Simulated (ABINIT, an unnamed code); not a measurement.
# Do two plane-wave codes agree on Al2O3 (R-3)?, part 2 of 2

Wanted: a cross-check of GW on Al2O3 (R-3) between programs and kinds of potentials.

ABINIT 10.8.3 and the unnamed code; LDA and many-body steps on it, plane waves. Known limits of the many-body steps: not at the basis limit; coarse k mesh.

So far. Step 3 (Screening, 2×2×2 mesh, 82 bands, screening to 114.3 eV): Local fields lower ε∞ by 7 %. On a Γ-centred mesh this coarse the value itself is usually too large, while a short band sum pulls it down. Step 4 (ABINIT, norm-conserving, Godby-Needs plasmon pole): The gap on the mesh goes from 6.04 eV to 8.49 eV, a correction of +2.45 eV.

**6. ABINIT, norm-conserving, contour deformation**

This step: G0W0 on LDA, plane waves, norm-conserving pseudopotentials.

run.abi reads:

```
acell 3*1.0 Angstrom
rprim 
  2.398800013908 1.384947833785 4.462708699993
  -2.398800013908 1.384947833785 4.462708699993
  0.000000000000 -2.769895667501 4.462708700014
ntypat 2
znucl 13 8
natom 10
typat 1 1 1 1 2 2 2 2 2 2
xred 
  0.000000000000 0.000000000000 0.000000000000
  0.500000000000 0.500000000000 0.500000000000
  0.693198150000 0.693198150000 0.693198150000
  0.306801850000 0.306801850000 0.306801850000
  0.396037710000 0.107972520000 0.720361470000
  0.892027480000 0.279638530000 0.603962290000
  0.279638530000 0.603962290000 0.892027480000
  0.720361470000 0.396037710000 0.107972520000
  0.107972520000 0.720361470000 0.396037710000
  0.603962290000 0.892027480000 0.279638530000
pp_dirpath "pseudos"
pseudos "Al.upf, O.upf"
ecut 36
ngkpt 2 2 2
nshiftk 1
shiftk 0 0 0
kptopt 1
chksymbreak 0
istwfk *1
occopt 1
irdwfk 1
optdriver 4
nband 82
gwcalctyp 2
ecutsigx 36
symsigma 1
nkptgw 1
kptgw 
  0.0000000000 0.0000000000 0.0000000000
bdgw 
  23 26
ecuteps 4.2
irdscr 1
indata_prefix "in"
outdata_prefix "out"
tmpdata_prefix "tmp"
```

Launch:

```
$ OMP_NUM_THREADS=1 mpirun -n 4 abinit run.abi > log
```

Numbers of over 12 decimals in the logs are rounded to 6 here.

The log of the run:

```text
.Version 10.8.3 of ABINIT. v10.8.2 released Aug 2026.

 Symmetries : space group R-3 (#148); Bravais hR (rhombohedral)
[... echo of the input left out ...]
== DATASET  1 ==================================================================
-   mpi_nproc: 4, omp_nthreads: 1 (-1 if OMP is not activated)

--- !DatasetInfo
iteration_state: {dtset: 1, }
dimensions: {natom: 10, nkpt: 4, mband: 82, nsppol: 1, nspinor: 1, nspden: 1, mpw: 6226, }
cutoff_energies: {ecut:  36.0, pawecutdg:  -1.0, }
electrons: {nelect:   4.80000000E+01, charge:   0.00000000E+00, occopt:   1.00000000E+00, tsmear:   1.00000000E-02, }

 SIGMA: Calculation of the GW corrections

 Based on a program developped by R.W. Godby, V. Olevano, G. Onida, and L. Reining.
 Incorporated in ABINIT by V. Olevano, G.-M. Rignanese, and M. Torrent.
.Using double precision arithmetic ; gwpc =  8

[... cell and pseudopotentials left out ...]
--------------------------------------------------------------------------------

 ==== K-mesh for the wavefunctions ====
 Number of points in the irreducible wedge :     4
[... list of points left out ...]
 Together with  6 symmetry operations and time-reversal symmetry
 yields     8 points in the full Brillouin Zone.

 ==== Q-mesh for screening function ====
 Number of points in the irreducible wedge :     4
[... list of points left out ...]
 Together with  6 symmetry operations and time-reversal symmetry
 yields     8 points in the full Brillouin Zone.

 vcoul_init : cutoff-mode = AUXILIARY_FUNCTION
 q-points for optical limit:   1
     1)      0.000010    0.000020    0.000030
 setmesh: FFT mesh size selected  =    54x   54x   54
          total number of points  =       157464

 Number of electrons calculated from density =   48.0000; Expected =   48.0000
[...]
number of symmetry operations                       6
 number of k-points in BZ                            8
 number of q-points in BZ                            8
 number of frequencies for dSigma/dE                 9
 frequency step for dSigma/dE [eV]                0.25
 number of omega for Sigma on real axis              0
 max omega for Sigma on real axis  [eV]           0.00
 zcut for avoiding poles [eV]                     0.10

 EPSILON^-1 parameters (SCR file):
 dimension of the eps^-1 matrix on file            253
 dimension of the eps^-1 matrix used               253
 number of plane-waves for wavefunctions          6209
 number of bands                                    82
 number of q-points in IBZ                           4
 number of frequencies                              24
 number of real frequencies                         16
 number of imag frequencies                          8

 matrix elements of self-energy operator (all in [eV])

 Perturbative Calculation

--- !SelfEnergy_ee
iteration_state: {dtset: 1, }
kpoint     : [   0.000,    0.000,    0.000, ]
spin       : 1
KS_gap     :    6.045
QP_gap     :    8.508
Delta_QP_KS:    2.463
data: !SigmaeeData |
     Band     E0 <VxcDFT>   SigX SigC(E0)      Z dSigC/dE  Sig(E)    E-E0       E
       23   4.754 -20.034 -25.114   4.436   0.816  -0.225 -20.559  -0.526   4.229
       23   0.000   0.000   0.000   0.000   0.000   0.000   0.000   0.000   0.000
       24   4.754 -20.034 -25.114   4.436   0.816  -0.225 -20.559  -0.526   4.229
[...]
26  13.646 -11.983  -6.257  -3.233   0.860  -0.162  -9.838   2.145  15.791
       26   0.000   0.000   0.000  -0.000   0.000   0.000  -0.000  -0.000  -0.000

== END DATASET(S) ==============================================================
================================================================================

 -outvars: echo values of variables after computation  --------
           etotal      0.0000000000E+00
            nband          82
             nkpt           4
          spgroup         148
 [... the other variables as echoed above ...]

 Calculation completed.
```

This step gave:

- G0W0 gap on the points computed: 8.508 eV
- starting gap on the mesh: 6.045 eV
- k of the valence top: 0, 0, 0
- k of the conduction bottom: 0, 0, 0
- Z at the valence top: 0.816
- Z at the conduction bottom: 0.858
- least direct G0W0 gap on the computed points: 8.508 eV

Against G0W0 in ABINIT (2×2×2 mesh, 82 bands, screening to 114.3 eV, Godby-Needs plasmon pole), the gap moves by +0.015 eV.

**7. The unnamed code, norm-conserving, Godby-Needs plasmon pole**

This step: unnamed code; G0W0 on LDA, plane waves, norm-conserving pseudopotentials.

G0W0 replaces the xc potential by the self-energy, built once from these orbitals. Only a window of levels is corrected, while the sums run over the empty bands that the input names.

input.yaml reads:

```yaml
crystal:
  lattice:
    - [2.3988000139, 1.3849478338, 4.4627087]
    - [-2.3988000139, 1.3849478338, 4.4627087]
    - [0.0, -2.7698956675, 4.4627087]
  atoms:
    - { symbol: Al, position: [0.0, 0.0, 0.0] }
    - { symbol: Al, position: [0.5, 0.5, 0.5] }
    - { symbol: Al, position: [0.69319815, 0.69319815, 0.69319815] }
    - { symbol: Al, position: [0.30680185, 0.30680185, 0.30680185] }
    - { symbol: O, position: [0.39603771, 0.10797252, 0.72036147] }
    - { symbol: O, position: [0.89202748, 0.27963853, 0.60396229] }
    - { symbol: O, position: [0.27963853, 0.60396229, 0.89202748] }
    - { symbol: O, position: [0.72036147, 0.39603771, 0.10797252] }
    - { symbol: O, position: [0.10797252, 0.72036147, 0.39603771] }
    - { symbol: O, position: [0.60396229, 0.89202748, 0.27963853] }
kpoints:
  mp_grid: { grid: [2, 2, 2] }
hamiltonian:
  xc: lda
  pseudopotentials: { kind: nc, accuracy: standard }
scf:
  occupations: { method: fixed }
gw:
  n_empty_bands: 58
  ecut_chi: 114.29
  qp_bands: [v2, c2]
  qp_kpoints: [[0.0, 0.0, 0.0]]
  screening: { model: godby_needs }
  pair_densities: pseudo
  plasmon_pole_fit_frequency: 27.2765
basis:
  ecutwfc: 979.61
```

Launch:

```
$ dft run input.yaml --threads 4 --pin off --max-ram 7372MiB --backend cpu --events-out ev --progress --plain --runs-dir out
```

The log of the run:

```text
Warning: basis.ecutwfc = 979.61 eV is below the records' recommended 1142.878222 eV, and the density's cutoff is lower with it unless basis.ecutrho_ratio is high enough to keep the records' density cutoff: compare with a run at a higher cutoff
Engine: dft, aarch64-unknown-linux-gnu
Pseudopotentials: kind: nc
Pseudopotential: Al, nc, valence charge 3, recommended cutoff 598.650497 eV (normal), Al.nc.paw (PseudoDojo's, or run here from an input of PseudoDojo's; its table is named by hamiltonian.pseudopotentials.accuracy)
Pseudopotential: O, nc, valence charge 6, recommended cutoff 1142.878222 eV (normal), O.nc.paw (PseudoDojo's, or run here from an input of PseudoDojo's; its table is named by hamiltonian.pseudopotentials.accuracy)
Functional definition: SPW92
  exchange = slater_x
  correlation = pw_c
Crystal: 10 atoms, lattice volume = 88.956 Å³
Basis set: ecut = 979.61 eV, 6209 PW (Γ)
Bands: 34, of which v1, the nominal top of the filled ones, is band 24 counted from 1 (23 counted from 0)
Symmetry: 6 space group operations
Space group: R-3 (ITA 148), of the structure as read, at distance tolerance 4.5e-5 Å
k-points: 4 of 8
Non-local potential: Al, projectors of the file, l = 0: 2, l = 1: 2, l = 2: 2
Non-local potential: O, projectors of the file, l = 0: 2, l = 1: 2, l = 2: 1
Initial density: superposition of atomic densities (chi_scale 0.1, normalization cell, long waves kept (reshape's long-wave potential 0.01 eV rms))
Initial wavefunctions: pseudopotential atomic-orbital guess
Functional: x = slater, c = lda
SCF iter   1: F=—  HF=-2974.995754 eV  |F-HF|=—  |Δ(HF+E_count)|=         —  Δρ=1.26e-1  dr2=1.33e1  ethr=3.10e-3  ⟨swp⟩=5.2  Hψ=548  notcnv=0  defer=32
preconditioner: auto → Resta (q_TF=auto, 2.462 Å⁻¹)  ε∞=3.2  [insulator: Δε(μ)=7.320 eV  Ē_g=18.239 eV  n_scr=20 (ndim 8)  ℏωp=27.3 eV  f_vac=0.000  ε∞_Penn≈3.2]
SCF iter   2: F=—  HF=-2970.945736 eV  |F-HF|=—  |Δ(HF+E_count)|=    4.05e0  Δρ=4.22e-2  dr2=9.24e-1  ethr=3.10e-3  ⟨swp⟩=3.2  Hψ=310  notcnv=0  defer=31
SCF iter   3: F=—  HF=-2970.716654 eV  |F-HF|=—  |Δ(HF+E_count)|=   2.29e-1  Δρ=1.99e-2  dr2=2.20e-1  ethr=1.92e-3  ⟨swp⟩=2.0  Hψ=124  notcnv=0  defer=32
SCF iter   4: F=—  HF=-2970.662346 eV  |F-HF|=—  |Δ(HF+E_count)|=   5.43e-2  Δρ=1.98e-3  dr2=2.21e-3  ethr=4.58e-4  ⟨swp⟩=2.0  Hψ=184  notcnv=0  defer=32
SCF iter   5: F=—  HF=-2970.662789 eV  |F-HF|=—  |Δ(HF+E_count)|=   4.43e-4  Δρ=8.55e-4  dr2=4.55e-4  ethr=4.61e-6  ⟨swp⟩=2.8  Hψ=222  notcnv=0  defer=32
SCF iter   6: F=—  HF=-2970.662617 eV  |F-HF|=—  |Δ(HF+E_count)|=   1.72e-4  Δρ=1.36e-4  dr2=1.21e-5  ethr=9.48e-7  ⟨swp⟩=2.0  Hψ=188  notcnv=0  defer=32
SCF iter   7: F=—  HF=-2970.662614 eV  |F-HF|=—  |Δ(HF+E_count)|=   2.81e-6  Δρ=2.74e-5  dr2=4.23e-7  ethr=2.53e-8  ⟨swp⟩=2.0  Hψ=225  notcnv=0  defer=30
SCF iter   8: F=-2970.662614 eV  HF=-2970.662614 eV  |F-HF|=2.55e-9  |Δ(HF+E_count)|=   2.58e-8  Δρ=4.02e-6  dr2=1.08e-8  ethr=2.08e-10  ⟨swp⟩=13.5  Hψ=810  notcnv=0
SCF 1 converged in 8 iterations: F = -2970.662614 eV  dr2 = 1.08e-8
NSCF: frozen V_eff on 4 k-points
G₀W₀ screening: q 1/4
[... further progress lines ...]
NSCF: frozen V_eff on 1 k-points
NSCF: frozen V_eff on 1 k-points
[...]
SCF converged after 8 iterations
Free energy (F): -2970.662614 eV
Harris-Foulkes:  -2970.662614 eV  (|F-HF|=2.55e-9)
Internal energy: -2970.662614 eV  (E = F + TS)
E sigma→0 (E₀):  -2970.662614 eV
Fermi energy:    6.570912 eV
--- Per-component energies (eV) ---
  E_band       = 18.198191
  E_kinetic    = 1956.373531
  E_local      = -2185.350244  (includes V_loc(G=0)·N_el)
  E_nonlocal   = -412.289194
  E_hartree    = 781.747647
  E_xc         = -813.774083
  E_vxc        = -904.027176  (∫ρ·V_xc dr)
  E_ewald      = -2297.370271
  E_smearing   = -0.000000  (= −TS)
  E_closure    = 0.000000  (closes the sum)
  Σ components = -2970.662614   (vs F -2970.662614, Δ=0.00e0)
--- Band table (eV) ---
  k-point 0: bands = [... 20 lower, 5.8176, 6.5412, 6.5709, 6.5709, 12.6124, 15.4582, 17.2399, 18.1074, ... 6 higher]
  k-point 1: bands = [... 20 lower, 5.5935, 5.6982, 6.3660, 6.3693, 15.5790, 15.7131, 15.9296, 16.1090, ... 6 higher]
  k-point 2: bands = [... 20 lower, 5.7024, 5.8232, 6.1475, 6.1987, 15.7669, 15.7744, 16.4100, 16.8121, ... 6 higher]
  k-point 3: bands = [... 20 lower, 5.7792, 5.7792, 6.5215, 6.5215, 14.7915, 14.8271, 16.9226, 17.8882, ... 6 higher]
--- G₀W₀: ω_p = 27.2765 eV, 8 q-points, 58 empty bands' worth ---
  eigenvalues of the whole cell's RPA ε∞ on this k-mesh (on a slab, of 1 + 4πα/V) = 2.9765, 3.1584, 3.1584; static W/v taken at q = 0 is 0.322443
  GN-PPA: 104816/488753 pairs with Re ω̃² < 0 across q-mesh
  bands read: the sum over 82 bands ends inside a degenerate multiplet in 1 slot, whose members it reads at an even weight; the widest, k=0: bands 82 to 83 (counted from 1) at 1/2 each
    ik  band        ε_KS         Σx   Σc(E_QP)       V_xc       Z   E_QP_lin       E_QP  E_QP is
     0    23      6.5709   -25.9500     4.9662   -20.0323  0.8133     5.6144     5.6194  root
     0    24      6.5709   -25.9500     4.9662   -20.0323  0.8133     5.6144     5.6194  root
     0    25     12.6124    -8.3935    -3.5585   -13.6046  0.8509    14.2761    14.2649  root
     0    26     15.4582    -6.2586    -3.8717   -11.9843  0.8551    17.3284    17.3123  root
```

Wall time 3.6 s (4 threads); peak memory 0.59 GiB.

The column dr2 measures how far the density is from self-consistency, as an energy; F and HF (Harris–Foulkes) agree once it is small.

Numbers from this step:

* G0W0 gap on the points computed: 8.646 eV
* starting gap on the mesh: 6.041 eV
* Z at the valence top: 0.8133
* Z at the conduction bottom: 0.8509
* k of the valence top: 0, 0, 0
* k of the conduction bottom: 0, 0, 0
* gap by the linearised equation: 8.662 eV

Against G0W0 in ABINIT (2×2×2 mesh, 82 bands, screening to 114.3 eV, Godby-Needs plasmon pole), the gap moves by +0.153 eV.

**8. The unnamed code, PAW, contour deformation**

This step: G0W0 on LDA, plane waves, PAW.

Changes to input.yaml since step 7:

```diff
@@ -20,3 +20,2 @@
   xc: lda
-  pseudopotentials: { kind: nc, accuracy: standard }
 scf:
@@ -28,6 +27,2 @@
   qp_kpoints: [[0.0, 0.0, 0.0]]
-  screening: { model: godby_needs }
-  pair_densities: pseudo
-  plasmon_pole_fit_frequency: 27.2765
-basis:
-  ecutwfc: 979.61
+  screening: { model: contour_deformation }
```

The log of the run:

```text
[...]
Crystal: 10 atoms, lattice volume = 88.956 Å³
Basis set: ecut = 420 eV, 1725 PW (Γ)
Bands: 34, of which v1, the nominal top of the filled ones, is band 24 counted from 1 (23 counted from 0)
Symmetry: 6 space group operations
[...]
k-points: 4 of 8
[...]
SCF iter   1: F=—  HF=-5399.037904 eV  |F-HF|=—  |Δ(HF+E_count)|=         —  Δρ=1.62e-2  dr2=2.03e-1  ethr=1.77e-3  ⟨swp⟩=5.5  Hψ=541  notcnv=0  defer=30
[...]
SCF iter   6: F=-5398.975368 eV  HF=-5398.975368 eV  |F-HF|=1.23e-9  |Δ(HF+E_count)|=   4.78e-8  Δρ=4.02e-6  dr2=1.95e-8  ethr=2.08e-10  ⟨swp⟩=13.2  Hψ=677  notcnv=0
SCF 1 converged in 6 iterations: F = -5398.975368 eV  dr2 = 1.95e-8
[...]
NSCF: frozen V_eff on 4 k-points
G₀W₀ screening: q 1/4
[... further progress lines ...]
[...]
SCF converged after 6 iterations
Free energy (F): -5398.975368 eV
[...]
Internal energy: -5398.975368 eV  (E = F + TS)
E sigma→0 (E₀):  -5398.975368 eV
Fermi energy:    6.614302 eV
[...]
--- Band table (eV) ---
  k-point 0: bands = [... 20 lower, 5.8518, 6.5846, 6.6143, 6.6143, 12.6100, 15.4769, 17.2816, 18.1254, ... 6 higher]
  k-point 1: bands = [... 20 lower, 5.6326, 5.7326, 6.4039, 6.4058, 15.5979, 15.7293, 15.9537, 16.1411, ... 6 higher]
  k-point 2: bands = [... 20 lower, 5.7424, 5.8585, 6.1873, 6.2341, 15.7848, 15.7875, 16.4307, 16.8294, ... 6 higher]
  k-point 3: bands = [... 20 lower, 5.8168, 5.8168, 6.5634, 6.5634, 14.8105, 14.8382, 16.9696, 17.9109, ... 6 higher]
--- G₀W₀: contour deformation, 5 samples at zero and on the imaginary axis and 1 off it, 8 q-points, 58 empty bands' worth ---
[...]
0    23      6.6143   -26.9082     4.9125   -21.3575  0.8042     5.9731     5.9761  root
     0    24      6.6143   -26.9082     4.9125   -21.3575  0.8042     5.9731     5.9761  root
     0    25     12.6100   -10.7021    -3.6085   -16.3333  0.8464    14.6580    14.6327  root
     0    26     15.4769    -8.0680    -3.9327   -14.2266  0.8486    17.7377    17.7027  root
```

Wall time 1.7 s (4 threads); peak memory 0.33 GiB; 5.7 s of CPU time.

Numbers from this step:

- G0W0 gap on the points computed: 8.657 eV
- starting gap on the mesh: 5.996 eV
- Z at the valence top: 0.8042
- Z at the conduction bottom: 0.8464
- k of the valence top: 0, 0, 0
- k of the conduction bottom: 0, 0, 0
- gap by the linearised equation: 8.685 eV

Against G0W0 in ABINIT (2×2×2 mesh, 82 bands, screening to 114.3 eV, contour deformation), the gap moves by +0.149 eV.

**9. The unnamed code, norm-conserving, contour deformation**

This step: G0W0 on LDA, plane waves, norm-conserving pseudopotentials.

Changes to input.yaml since step 8:

```diff
@@ -20,2 +20,3 @@
   xc: lda
+  pseudopotentials: { kind: nc, accuracy: standard }
 scf:
@@ -28 +29,4 @@
   screening: { model: contour_deformation }
+  pair_densities: pseudo
+basis:
+  ecutwfc: 979.61
```

The log of the run:

```text
[...]
Crystal: 10 atoms, lattice volume = 88.956 Å³
Basis set: ecut = 979.61 eV, 6209 PW (Γ)
Bands: 34, of which v1, the nominal top of the filled ones, is band 24 counted from 1 (23 counted from 0)
Symmetry: 6 space group operations
[...]
k-points: 4 of 8
[...]
k-point 3: bands = [... 20 lower, 5.7792, 5.7792, 6.5215, 6.5215, 14.7915, 14.8271, 16.9226, 17.8882, ... 6 higher]
[...]
0    23      6.5709   -25.9500     4.9670   -20.0323  0.8053     5.6132     5.6201  root
     0    24      6.5709   -25.9500     4.9670   -20.0323  0.8053     5.6132     5.6201  root
     0    25     12.6124    -8.3935    -3.5651   -13.6046  0.8451    14.2745    14.2583  root
     0    26     15.4582    -6.2586    -3.8861   -11.9843  0.8477    17.3208    17.2978  root
[key lines of the parts left out:]
SCF converged after 8 iterations
Free energy (F): -2970.662614 eV
Fermi energy:    6.570912 eV
```

Wall time 3.7 s (4 threads); peak memory 0.6 GiB; 14 s of CPU time.

This step gave:

* G0W0 gap on the points computed: 8.638 eV
* starting gap on the mesh: 6.041 eV
* k of the valence top: 0, 0, 0
* k of the conduction bottom: 0, 0, 0
* gap by the linearised equation: 8.661 eV

Against G0W0 in ABINIT (2×2×2 mesh, 82 bands, screening to 114.3 eV, contour deformation), the gap moves by +0.130 eV.

**10. The runs together**

Times are wall times on the hardware named with each run, good to a factor of about two.

```csv
run,mesh,bands,screening cutoff (eV),DFT gap (eV),gap on the mesh (eV),direct (eV),ε∞ used,time
"ABINIT, norm-conserving, Godby-Needs plasmon pole",2×2×2,82,114.3,6.045,8.493,8.493,3.03,-
"ABINIT, norm-conserving, contour deformation",2×2×2,82,114.3,6.045,8.508,8.508,3.04,-
"unnamed code, norm-conserving, Godby-Needs plasmon pole",2×2×2,82,114.29,6.041,8.646,-,3.10,3.6 s
"unnamed code, PAW, contour deformation",2×2×2,82,114.29,5.996,8.657,-,3.13,1.7 s
"unnamed code, norm-conserving, contour deformation",2×2×2,82,114.29,6.041,8.638,-,3.10,3.7 s
```

**11. Results**

| Item | Value |
| --- | --- |
| ABINIT, norm-conserving, Godby-Needs plasmon pole | 8.493 eV |
| ABINIT, norm-conserving, contour deformation | 8.508 eV |
| unnamed code, norm-conserving, Godby-Needs plasmon pole | 8.646 eV |
| unnamed code, PAW, contour deformation | 8.657 eV |
| unnamed code, norm-conserving, contour deformation | 8.638 eV |
| known limits | not at the basis limit; coarse k mesh |

In words: unnamed code, norm-conserving, Godby-Needs plasmon pole lies +0.153 eV from ABINIT, norm-conserving, Godby-Needs plasmon pole; the starts differ by −0.003 eV and the shifts by +0.156 eV. The unnamed code solves the quasiparticle equation for its root while ABINIT linearises it; linearised, the unnamed code gives 8.662 eV, +0.169 eV from ABINIT. The unnamed code, PAW, contour deformation lies +0.149 eV from ABINIT, norm-conserving, contour deformation; the starts differ by −0.049 eV and the shifts by +0.198 eV. The unnamed code solves the quasiparticle equation for its root while ABINIT linearises it; linearised, the unnamed code gives 8.685 eV, +0.177 eV from ABINIT. The unnamed code, norm-conserving, contour deformation lies +0.130 eV from ABINIT, norm-conserving, contour deformation; the starts differ by −0.003 eV and the shifts by +0.133 eV. The unnamed code solves the quasiparticle equation for its root while ABINIT linearises it; linearised, the unnamed code gives 8.661 eV, +0.153 eV from ABINIT. Rows with PAW differ in potentials and in the treatment of core-valence exchange; only pairs with norm-conserving files and the same frequency model test the programs themselves. The unnamed code builds its density on the GW mesh itself and its time holds the whole chain; ABINIT read a density from a denser mesh. Bands and cutoff are finite, so the gap is not at the basis limit. The miss can reach some tenths of an eV and take either sign; the mesh is an error of its own. In the G0W0 runs levels were corrected at 1 k point alone, so a gap called «on the mesh» is the least over those, and an edge elsewhere would be missed. The 2×2×2 mesh is coarse for this cell (its supercell is 11 Å along the shortest edge). The RPA ε∞ on it, from the LDA start, is 2.98 and 3.16; such meshes misread the long-range screening, most where the gap is narrow.

[Paths, hosts, dates, memory and timing lines, banners, echoed tables and standing remarks are left out of the program output.]

[Logs are printed without paths, hosts, clocks, repeated set-up lines and the standing remarks that a program may print on its own settings, such as how far it seeks lower states.]

[Runs of the session that timed out or met a known fault of the program may be left out.]

[Hosts, paths, dates, database ids (printed as entryN), source tags and the programs' standing remarks are cut or masked in the printed files.]

[G0W0 gaps are taken among the corrected bands and points alone; a level outside them can change the order at an edge.]

[Where the unnamed code stands beside ABINIT at settings called matched, ABINIT's density can come from a denser mesh and the files from another edition; pairs whose starting gaps differed by over 0.03 eV were left out, so agreement reads better than it is.]
